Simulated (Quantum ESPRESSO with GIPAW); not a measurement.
# Reading a 13C spectrum of KSrCO3F

A crystal of composition KSrCO3F (one database entry, not always the ambient form) has the 13C spectrum and parameters below, calculated by GIPAW (PBEsol; shifts against TMS, scatter of the reference line 0.8 ppm; spans on the shift scale).

Simulated spectrum: 13C MAS at 15 kHz, 18.8 T (201.3 MHz), lines broadened by 0.8 ppm; rigid lattice, with dipolar and J couplings left out. Lines over 1.5 % of the strongest (ppm: area): 249.9: 0.03, 175.4: 1.00, 100.9: 0.03.

| line | δ_iso (ppm) | relative area | span (ppm) | skew |
| --- | --- | --- | --- | --- |
| A | 175.4 | 1 | 73.4 | 1.00 |

What coordination and symmetry does each C site have?

A: skew ±1 point to an axis of order three or more.  The structure behind these values (space group P-6m2; other structures could give like values):

| line | surroundings | neighbours | bonds (Å) | site symmetry |
| --- | --- | --- | --- | --- |
| A | CO3 | 3 | 1.297 | -6m2 |

Measured cost of this study's runs, whether or not they are used above (PBEsol, KSrCO3F, 7 atoms, k-mesh 4×4×4, cutoff 55 Ry), all on 4 MPI ranks of Arm Neoverse V1, shared host:

| program | run | wall time |
| --- | --- | --- |
| Quantum ESPRESSO's pw.x | SCF | 37 s |
| Quantum ESPRESSO's gipaw.x | NMR shieldings | 3.7 min |

Each time is that of one step. Some steps read the files of earlier runs, which need not all be listed here.

[Hosts, paths, dates, database ids (printed as entryN), source tags and the programs' standing remarks are cut or masked in the printed files.]

[This study's Quantum ESPRESSO runs used a patched development version (8.0dev).]
